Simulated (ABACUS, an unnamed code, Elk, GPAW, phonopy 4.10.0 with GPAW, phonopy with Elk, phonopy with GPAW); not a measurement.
## AgI (F-43m): modes at Γ in several programs

Is this structure of AgI (F-43m) stable at the zone centre, and do the programs agree?

Main program and level: GPAW 26.7.0; DFT LDA, scalar-relativistic, plane waves, GPAW PAW setups (first level).

The database entry behind the starting cell differs from later determinations by our own check (about 0.3 % short), so it need not match the best structure at ambient conditions.

## 1. The starting structure

Symmetry: F-43m, No. 216, cubic system. Conventional cell: a = 6.473 Å, b = 6.473 Å, c = 6.473 Å, α = 90.00°, β = 90.00°, γ = 90.00°. Ag has 4 I at 2.80 Å nearest. Nearest to I lie 4 Ag at 2.80 Å. Farther neighbours and most contacts between anions are not listed.

## 2. A first look

A cheap run with smearing and empty bands tells whether the crystal has a gap, which sets the smearing width and the k meshes later on.

This step: DFT LDA, scalar-relativistic, plane waves, PAW; PAW set soft_1 (unnamed code).

The input, input.yaml:

```yaml
crystal:
  lattice:
    - [-3.2365, 0.0, 3.2365]
    - [0.0, 3.2365, 3.2365]
    - [-3.2365, 3.2365, 0.0]
  atoms:
    - { symbol: Ag, position: [0.0, 0.0, 0.0] }
    - { symbol: I, position: [0.25, 0.25, 0.25] }
kpoints:
  mp_grid: { grid: [6, 6, 6] }
hamiltonian:
  xc: lda
  pseudopotentials: { kind: paw, paw: { folder: soft_1 }, xc_functional: pbe }
scf:
  occupations: { method: gaussian, width: 0.1 }
output:
  forces: true
  stress: true
  eigenvalues: true
```

Launch:

```console
dft run input.yaml --threads 2 --pin off --max-ram 5120MiB --backend cpu --events-out ev --progress --plain --runs-dir out
```

Numbers of over 12 decimals in the logs are rounded to 6 here.

The program printed:

```text
Engine: dft, x86_64-unknown-linux-gnu
Pseudopotentials: kind: paw
Pseudopotential: Ag, paw, valence charge 19, recommended cutoff 420 eV (normal), soft_1/Ag.paw
Pseudopotential: I, paw, valence charge 17, recommended cutoff 420 eV (normal), soft_1/I.paw
Functional definition: SPW92
  exchange = slater_x
  correlation = pw_c
Crystal: 2 atoms, lattice volume = 67.804 Å³
Basis set: ecut = 420 eV, 1363 PW (Γ)
Bands: 22, of which v1, the nominal top of the filled ones, is band 18 counted from 1 (17 counted from 0)
Symmetry: 24 space group operations
Space group: F-43m (ITA 216), of the structure as read, at distance tolerance 4.1e-5 Å
k-points: 16 of 216 (time reversal used)
Non-local potential: Ag, projectors of the file, l = 0: 3, l = 1: 2, l = 2: 2, l = 3: 1
Non-local potential: I, projectors of the file, l = 0: 2, l = 1: 2, l = 2: 2, l = 3: 1
[...]
E_ewald      = -3891.008651
  E_core_change = 1.505998  (= ΣΔE_core)
  E_smearing   = -0.000000  (= −TS)
  E_closure    = -0.000000  (closes the sum)
  Σ components = -14814.409853   (vs F -14814.409853, Δ=0.00e0)
--- Forces (eV/Å), atoms counted from 1 ---
  atom   1  Ag     0.00000000    -0.00000000     0.00000000
  atom   2  I      0.00000000     0.00000000    -0.00000000
  max |Σ_I F_I| component: 1.32e-16 eV/Å
--- Stress (GPa, compression-positive) ---
       -2.056605      -0.000000       0.000000
        0.000000      -2.056605       0.000000
        0.000000       0.000000      -2.056605
  P = ⅓ Tr σ = -2.0566 GPa (-20.566 kbar)
--- Band table (eV; the first three rows and the last of 16) ---
  k-point 0: bands = [... 14 lower, 3.5075, 6.6554, 6.6554, 6.6554, 7.7098, 12.2943, 12.2943, 12.2943]
  k-point 1: bands = [... 14 lower, 3.5019, 5.5610, 6.4619, 6.4619, 8.6544, 11.9989, 12.5778, 12.5778]
  k-point 2: bands = [... 14 lower, 3.5148, 4.2665, 6.0930, 6.0930, 9.1842, 12.7476, 12.8230, 12.8230]
  k-point 15: bands = [... 14 lower, 3.7587, 3.7611, 4.5368, 4.9377, 11.0099, 11.0237, 13.8030, 13.9396]
[key lines of the parts left out:]
SCF converged after 8 iterations
Free energy (F): -14814.409853 eV
Fermi energy:    7.187698 eV
```

The job ended after 2.7 s (2 threads of Intel Xeon Platinum 8375C at 2.90GHz (Ice Lake), shared host; peak memory 0.51 GiB; 3.5 s of CPU time).

Worked out from the results:

| Property | Result |
| --- | --- |
| pressure | -2.057 GPa |
| gap on the k-mesh | 1.054 eV |
| volume per atom | 33.90 Å³ |

A gap of 1.1 eV opens on this mesh, so the crystal is taken as an insulator; the start stands at -2.1 GPa.

## 3. The level's own cell, ABACUS LDA

A level has its own equilibrium cell, which is sought here; levels that aren't relaxed below take the first one's cell. Plane waves with PseudoDojo NC potentials: the basis doesn't move with the atoms and converges with the cutoff.

This step: DFT LDA, scalar-relativistic, plane waves, PseudoDojo norm-conserving pseudopotentials (ABACUS 3.10.1).

The input, relax.py:

```python
import os
import numpy as np
from ase.io import read, write
import re
import subprocess
from ase.calculators.calculator import Calculator, all_changes
from ase.data import atomic_masses, atomic_numbers
from ase.units import Bohr, GPa
from ase.constraints import FixSymmetry
from ase.optimize import BFGS
from ase.filters import FrechetCellFilter

INPUT = """INPUT_PARAMETERS
calculation scf
basis_type pw
dft_functional lda
ecutwfc 90.0
pseudo_dir ../pseudo
smearing_method gauss
smearing_sigma 0.002
scf_thr 1e-10
scf_nmax 200
mixing_type broyden
mixing_beta 0.5
symmetry 1
cal_force 1
cal_stress 1
"""
KPT = "K_POINTS\n0\nGamma\n6 6 6 0 0 0\n"


class Abacus(Calculator):
    implemented_properties = ['energy', 'free_energy', 'forces', 'stress']

    def calculate(self, atoms=None, properties=None, system_changes=all_changes):
        super().calculate(atoms, properties, system_changes)
        a, d = self.atoms, self.directory
        elements = list(dict.fromkeys(a.symbols))
        stru = 'ATOMIC_SPECIES\n' + ''.join(f'{e} {atomic_masses[atomic_numbers[e]]:.4f} {e}.upf\n' for e in elements)
        stru += f'\nLATTICE_CONSTANT\n{1 / Bohr:.10f}\n\nLATTICE_VECTORS\n' + ''.join('%.10f %.10f %.10f\n' % tuple(v) for v in a.cell)
        stru += '\nATOMIC_POSITIONS\nDirect\n'
        for e in elements:
            x = a.get_scaled_positions(wrap=False)[a.symbols == e]
            stru += f'\n{e}\n0.0\n{len(x)}\n' + ''.join('%.10f %.10f %.10f 1 1 1\n' % tuple(v) for v in x)
        os.makedirs(d, exist_ok=True)
        for name, text in (('INPUT', INPUT), ('KPT', KPT), ('STRU', stru)):
            open(f'{d}/{name}', 'w').write(text)
        subprocess.run('abacus > abacus.out', shell=True, cwd=d, check=True)
        log = open(f'{d}/OUT.ABACUS/running_scf.log').read()
        if 'convergence has not been achieved' in log:
            raise RuntimeError('SCF not converged')
        rows = lambda head, n, k: np.array([l.split()[-3:] for l in log.split(head)[-1].split('\n') if len(l.split()) == k and re.search(r'\d\.\d', l)][:n], float)
        self.results['energy'] = self.results['free_energy'] = float(re.findall(r'!FINAL_ETOT_IS\s+(\S+)', log)[-1])
        self.results['forces'] = rows('TOTAL-FORCE (eV/Angstrom)', len(a), 4)
        if 'TOTAL-STRESS' in log:
            self.results['stress'] = -rows('TOTAL-STRESS (KBAR)', 3, 3).flat[[0, 4, 8, 5, 2, 1]] * 0.1 * GPa


def calculator(label):
    return Abacus(directory=label)

atoms = read('POSCAR')
atoms.set_constraint(FixSymmetry(atoms, symprec=1e-3))
atoms.calc = calculator('relax')
opt = BFGS(FrechetCellFilter(atoms), trajectory='relax.traj')
if not opt.run(fmax=0.002, steps=80):
    raise RuntimeError('relaxation not converged')
print('cell', atoms.cell.cellpar().round(4), 'volume per atom', round(atoms.get_volume() / len(atoms), 4))
```

The input, POSCAR:

```
Ag I 
 1.0000000000000000
    -3.2364999999999999    0.0000000000000000    3.2364999999999999
     0.0000000000000000    3.2364999999999999    3.2364999999999999
    -3.2364999999999999    3.2364999999999999    0.0000000000000000
 Ag  I  
   1   1
Direct
 -0.0000000000000000  0.0000000000000000 -0.0000000000000000
  0.2500000000000000  0.2500000000000000  0.2500000000000000
```

Launch:

```console
OMP_NUM_THREADS=2 python relax.py
```

The program printed:

```text
Info: Local MPI proc number: 1,OpenMP thread number: 2,Total thread number: 2,Local thread limit: 128
Info: Local MPI proc number: 1,OpenMP thread number: 2,Total thread number: 2,Local thread limit: 128
Info: Local MPI proc number: 1,OpenMP thread number: 2,Total thread number: 2,Local thread limit: 128
Info: Local MPI proc number: 1,OpenMP thread number: 2,Total thread number: 2,Local thread limit: 128
Info: Local MPI proc number: 1,OpenMP thread number: 2,Total thread number: 2,Local thread limit: 128
```

The run was cut off at its time limit.

The time allotted to this level ran out, so this level gives no phonons.

## 4. Relaxing the cell, GPAW LDA

A level has its own equilibrium cell, which is sought here; levels that aren't relaxed below take the first one's cell. Plane waves don't move with the atoms and converge with the cutoff; the PAW setups add fixed atomic parts.

This step: DFT LDA, scalar-relativistic, plane waves, GPAW PAW setups (GPAW 26.7.0).

The input, relax.py:

```python
import os
import numpy as np
from ase.io import read, write
from gpaw import GPAW, PW, FermiDirac
from ase.constraints import FixSymmetry
from ase.optimize import BFGS
from ase.filters import FrechetCellFilter

def calculator(label):
    return GPAW(mode=PW(650), xc='LDA', kpts={'size': (6, 6, 6), 'gamma': True}, occupations=FermiDirac(0.01),
                convergence={'forces': 1e-4, 'density': 1e-7}, maxiter=200, txt=label + '.txt')

atoms = read('POSCAR')
atoms.set_constraint(FixSymmetry(atoms, symprec=1e-3))
atoms.calc = calculator('relax')
opt = BFGS(FrechetCellFilter(atoms), trajectory='relax.traj')
if not opt.run(fmax=0.002, steps=80):
    raise RuntimeError('relaxation not converged')
print('cell', atoms.cell.cellpar().round(4), 'volume per atom', round(atoms.get_volume() / len(atoms), 4))
```

POSCAR is that of step 3.

Launch:

```console
mpirun -n 2 gpaw python relax.py
```

The program printed:

```text
[clock times left out]
Step          Energy          fmax
BFGS:    0       -6.190077        0.369554
BFGS:    1       -6.195455        0.313231
BFGS:    2       -6.208149        0.029371
BFGS:    3       -6.208267        0.002023
BFGS:    4       -6.208266        0.000013
cell [ 4.5038  4.5038  4.5038 60.     60.     60.    ] volume per atom 32.2995
cell [ 4.5038  4.5038  4.5038 60.     60.     60.    ] volume per atom 32.2995
```

The steps of the relaxation:

```
step  energy less that of the first step (eV)  volume (Å³)
   1                                   0.0000        67.80
   2                                  -0.0054        67.27
   3                                  -0.0181        64.37
   4                                  -0.0182        64.61
   5                                  -0.0182        64.60
```

```
conventional cell, symmetrised  before  after  change
                         a (Å)   6.473  6.369  -1.6 %
                         b (Å)   6.473  6.369  -1.6 %
                         c (Å)   6.473  6.369  -1.6 %
              volume (Å³/atom)   33.90  32.30  -4.7 %
```

The relaxed structure:

```
Ag I
1.0
    -3.18467    0.00000    3.18467
     0.00000    3.18467    3.18467
    -3.18467    3.18467    0.00000
Ag I
1 1
Direct
  0.00000 0.00000 0.00000
  0.25000 0.25000 0.25000
```

Worked out from the results:

```yaml
volume_per_atom: 32.30 Å³
```

The cutoff is raised for this step, since the stress converges more slowly than the forces and a low one would shrink the cell.

## 5. Forces on displaced atoms, GPAW LDA (own cell)

At the zone centre all cells move alike, so single atoms of the unit cell are moved, by 0.03 Å along the few directions that symmetry leaves unlike.

The input, forces.py:

```python
import os
import numpy as np
from ase.io import read, write
from gpaw import GPAW, PW, FermiDirac
from glob import glob
from ase.parallel import parprint, world

def calculator(label):
    return GPAW(mode=PW(600), xc='LDA', kpts={'size': (6, 6, 6), 'gamma': True}, occupations=FermiDirac(0.01),
                convergence={'forces': 1e-4, 'density': 1e-7}, maxiter=200, txt=label + '.txt')

forces = []
for name in sorted(glob('POSCAR-*')):
    atoms = read(name, format='vasp')
    atoms.calc = calculator(name.replace('POSCAR', 'disp'))
    forces.append(atoms.get_forces())
    parprint(name, 'energy', round(atoms.get_potential_energy(), 6), 'eV  largest force', round(float(abs(forces[-1]).max()), 5), 'eV/A', flush=True)
if world.rank == 0:
    np.save('forces.npy', np.array(forces))
```

The input, POSCAR:

```
Ag I 
 1.0000000000000000
    -3.1846745000000007    0.0000000000000000    3.1846744999999994
     0.0000000000000000    3.1846744999999999    3.1846744999999999
    -3.1846745000000007    3.1846744999999985    0.0000000000000000
 Ag  I  
   1   1
Direct
 -0.0000000000000000  0.0000000000000000 -0.0000000000000000
  0.2500000000000001  0.2500000000000001  0.2499999999999999
```

The input, displace.py:

```python
import phonopy
from phonopy.interface.calculator import read_crystal_structure, write_supercells_with_displacements

cell, info = read_crystal_structure('POSCAR', interface_mode='vasp')
ph = phonopy.Phonopy(cell, supercell_matrix=[1, 1, 1], primitive_matrix='P')
ph.generate_displacements(distance=0.03)
write_supercells_with_displacements('vasp', ph.supercell, ph.supercells_with_displacements)
ph.save('phonopy_disp.yaml')
print(len(ph.supercells_with_displacements), 'displaced supercells of', len(ph.supercell), 'atoms')
```

Launch:

```console
python displace.py
mpirun -n 2 gpaw python forces.py
```

The program printed:

```text
POSCAR-001 energy -6.20644 eV  largest force 0.06336 eV/A
POSCAR-002 energy -6.20644 eV  largest force 0.06336 eV/A
```

Numbers from this step:

```
net force left over, by displaced cell : 0, 0 eV/Å
```

The largest force component is 0.063 eV/Å.

## 6. From forces to phonons, GPAW LDA (own cell)

Forces over shifts give the constants, symmetry fills in the rest, and the drift of the forces is removed so that the acoustic modes vanish at Γ.

The input, phonons.py:

```python
import numpy as np
import phonopy

ph = phonopy.load('phonopy_disp.yaml', produce_fc=False, is_nac=False)
f = np.load('forces.npy')
ph.forces = f - f.mean(axis=1, keepdims=True)
ph.produce_force_constants()
ph.symmetrize_force_constants()
ph.run_qpoints([[0, 0, 0]])
print('THz', np.round(ph.qpoints.frequencies[0], 3))
ph.set_irreps([0, 0, 0], degeneracy_tolerance=0.05)
ph.show_irreps()
```

Launch:

```console
python phonons.py
```

The program printed:

```text
THz [-0.    -0.     0.     3.538  3.538  3.538]

-------------------------------
  Irreducible representations
-------------------------------
q-point: [0. 0. 0.]
Point group: -43m
Point group at q-point: -43m

Original rotation matrices:

     1         2         3         4         5         6
 --------  --------  --------  --------  --------  --------
  1  0  0  -1 -1 -1   0  1  0   0  0  1   0  0  1   1  0  0
  0  1  0   0  0  1   1  0  0  -1 -1 -1  -1 -1 -1   0  1  0
  0  0  1   1  0  0  -1 -1 -1   0  1  0   1  0  0  -1 -1 -1

     7         8         9        10        11        12
 --------  --------  --------  --------  --------  --------
 -1 -1 -1   0  1  0   0  0  1   1  0  0  -1 -1 -1   0  1  0
  0  0  1   1  0  0   0  1  0   0  0  1   1  0  0  -1 -1 -1
  0  1  0   0  0  1  -1 -1 -1   0  1  0   0  0  1   1  0  0

    13        14        15        16        17        18
 --------  --------  --------  --------  --------  --------
  1  0  0  -1 -1 -1   0  1  0   0  0  1  -1 -1 -1   0  1  0
 -1 -1 -1   0  1  0   0  0  1   1  0  0   0  1  0   0  0  1
  0  1  0   0  0  1   1  0  0  -1 -1 -1   1  0  0  -1 -1 -1

    19        20        21        22        23        24
 --------  --------  --------  --------  --------  --------
  0  0  1   1  0  0   0  1  0   0  0  1   1  0  0  -1 -1 -1
  1  0  0  -1 -1 -1  -1 -1 -1   0  1  0   0  0  1   1  0  0
  0  1  0   0  0  1   0  0  1   1  0  0  -1 -1 -1   0  1  0

Transformation matrix:

-0.500  0.000 -0.500
 0.000  0.500  0.500
 0.500  0.500  0.000

Rotation matrices after transformation matrix:

     E        S4        C2        S4        C2        sgd
 --------  --------  --------  --------  --------  --------
  1  0  0   0  1  0  -1  0  0   0 -1  0   1  0  0   0  1  0
  0  1  0  -1  0  0   0 -1  0   1  0  0   0 -1  0   1  0  0
  0  0  1   0  0 -1   0  0  1   0  0 -1   0  0 -1   0  0  1

    C2        sgd       C3        sgd       C3        S4
 --------  --------  --------  --------  --------  --------
 -1  0  0   0 -1  0   0  0  1   0  0 -1   0  0  1   0  0 -1
  0  1  0  -1  0  0   1  0  0   0  1  0  -1  0  0   0 -1  0
  0  0 -1   0  0  1   0  1  0  -1  0  0   0 -1  0   1  0  0

    C3        sgd       C3        S4        C3        S4
 --------  --------  --------  --------  --------  --------
  0  0 -1   0  0  1   0  0 -1   0  0  1   0  1  0  -1  0  0
  1  0  0   0  1  0  -1  0  0   0 -1  0   0  0  1   0  0 -1
  0 -1  0   1  0  0   0  1  0  -1  0  0   1  0  0   0  1  0

    C3        sgd       C3        sgd       C3        S4
 --------  --------  --------  --------  --------  --------
  0 -1  0   1  0  0   0 -1  0   1  0  0   0  1  0  -1  0  0
  0  0  1   0  0 -1   0  0 -1   0  0  1   0  0 -1   0  0  1
 -1  0  0   0 -1  0   1  0  0   0  1  0  -1  0  0   0 -1  0

Character table:

  1 (  -0.000): T2
    ( 3,   0.0) ( 1, 180.0) ( 1, 180.0) ( 1, 180.0) ( 1, 180.0) ( 1,   0.0)
    ( 1, 180.0) ( 1,   0.0) ( 0,   0.0) ( 1,   0.0) ( 0,   0.0) ( 1, 180.0)
    ( 0,   0.0) ( 1,   0.0) ( 0,   0.0) ( 1, 180.0) ( 0,   0.0) ( 1, 180.0)
    ( 0,   0.0) ( 1,   0.0) ( 0,   0.0) ( 1,   0.0) ( 0,   0.0) ( 1, 180.0)

  4 (   3.538): T2
    ( 3,   0.0) ( 1, 180.0) ( 1, 180.0) ( 1, 180.0) ( 1, 180.0) ( 1,   0.0)
    ( 1, 180.0) ( 1,   0.0) ( 0,   0.0) ( 1,   0.0) ( 0,   0.0) ( 1, 180.0)
    ( 0,   0.0) ( 1,   0.0) ( 0,   0.0) ( 1, 180.0) ( 0,   0.0) ( 1, 180.0)
    ( 0,   0.0) ( 1,   0.0) ( 0,   0.0) ( 1,   0.0) ( 0,   0.0) ( 1, 180.0)
```

Numbers from this step:

* highest optical zone-centre mode (no LO-TO term): 118.0 cm⁻¹
* lowest optical zone-centre mode: 118.0 cm⁻¹

No LO-TO term; unit eigenvectors of the mass-weighted matrix. Modes at Γ, with each element's share of the kinetic energy:

```
mode  frequency (cm⁻¹)  symmetry  Ag %  I %
   1               0.0        T2    46   54
   2               0.0        T2    46   54
   3               0.0        T2    46   54
   4             118.0        T2    54   46
   5             118.0        T2    54   46
   6             118.0        T2    54   46
```

Displacements in mode 5 (118.0 cm⁻¹), the largest set to 1:
```
Ag1  0.03 -0.20  1.00
I2  -0.03  0.17 -0.85
```

The lowest optical mode at Γ lies at 118 cm⁻¹.

## 7. Forces on displaced atoms, Elk LDA

An all-electron basis needs no pseudopotential; its forces carry a basis error. Each shift is made both ways, which removes forces left at rest.

This step: DFT LDA, all-electron LAPW, scalar-relativistic valence (Elk 11.2.3 (patched)).

The input, forces.py:

```python
import os
import numpy as np
from ase.io import read, write
from ase.calculators.elk import ELK, ElkProfile
from glob import glob

def calculator(label):
    return ELK(profile=ElkProfile(command='elk', sppath=os.path.abspath('species') + '/'), directory=label, tasks=[0], xctype=3, ngridk=np.array((6, 6, 6)),
               rgkmax=7.5, gmaxvr=14.0, lmaxo=8, lmaxapw=10, stype=3, swidth=0.00037, epspot=1e-8, epsengy=1e-6, maxscl=200, mixtype=3, nempty=6)

forces = []
for name in sorted(glob('POSCAR-*')):
    atoms = read(name, format='vasp')
    atoms.calc = calculator(name.replace('POSCAR', 'disp'))
    forces.append(atoms.get_forces())
    print(name, 'energy', round(atoms.get_potential_energy(), 6), 'eV  largest force', round(float(abs(forces[-1]).max()), 5), 'eV/A', flush=True)
np.save('forces.npy', np.array(forces))
```

POSCAR is that of step 5.

Changes to displace.py since step 5:

```diff
@@ -5,3 +5,3 @@
 ph = phonopy.Phonopy(cell, supercell_matrix=[1, 1, 1], primitive_matrix='P')
-ph.generate_displacements(distance=0.03)
+ph.generate_displacements(distance=0.03, is_plusminus=True)
 write_supercells_with_displacements('vasp', ph.supercell, ph.supercells_with_displacements)
```

Launch:

```console
python displace.py
OMP_NUM_THREADS=2 python forces.py
```

The program printed:

```text
POSCAR-001 energy -338121.642421 eV  largest force 0.06716 eV/A
POSCAR-002 energy -338121.64247 eV  largest force 0.06435 eV/A
POSCAR-003 energy -338121.64247 eV  largest force 0.06435 eV/A
POSCAR-004 energy -338121.642421 eV  largest force 0.06716 eV/A
```

Numbers from this step:

- net force left over, by displaced cell: 0, 0, 0, 0 eV/Å

The largest force component is 0.067 eV/Å.

[end of part 1 of 2]

[Host names and launcher messages were left out of these logs when they were recorded.]

[Logs are printed without paths, hosts, clocks, repeated set-up lines and the standing remarks that a program may print on its own settings, such as how far it seeks lower states.]

[Hosts, paths, dates, database ids (printed as entryN), source tags and the programs' standing remarks are cut or masked in the printed files.]
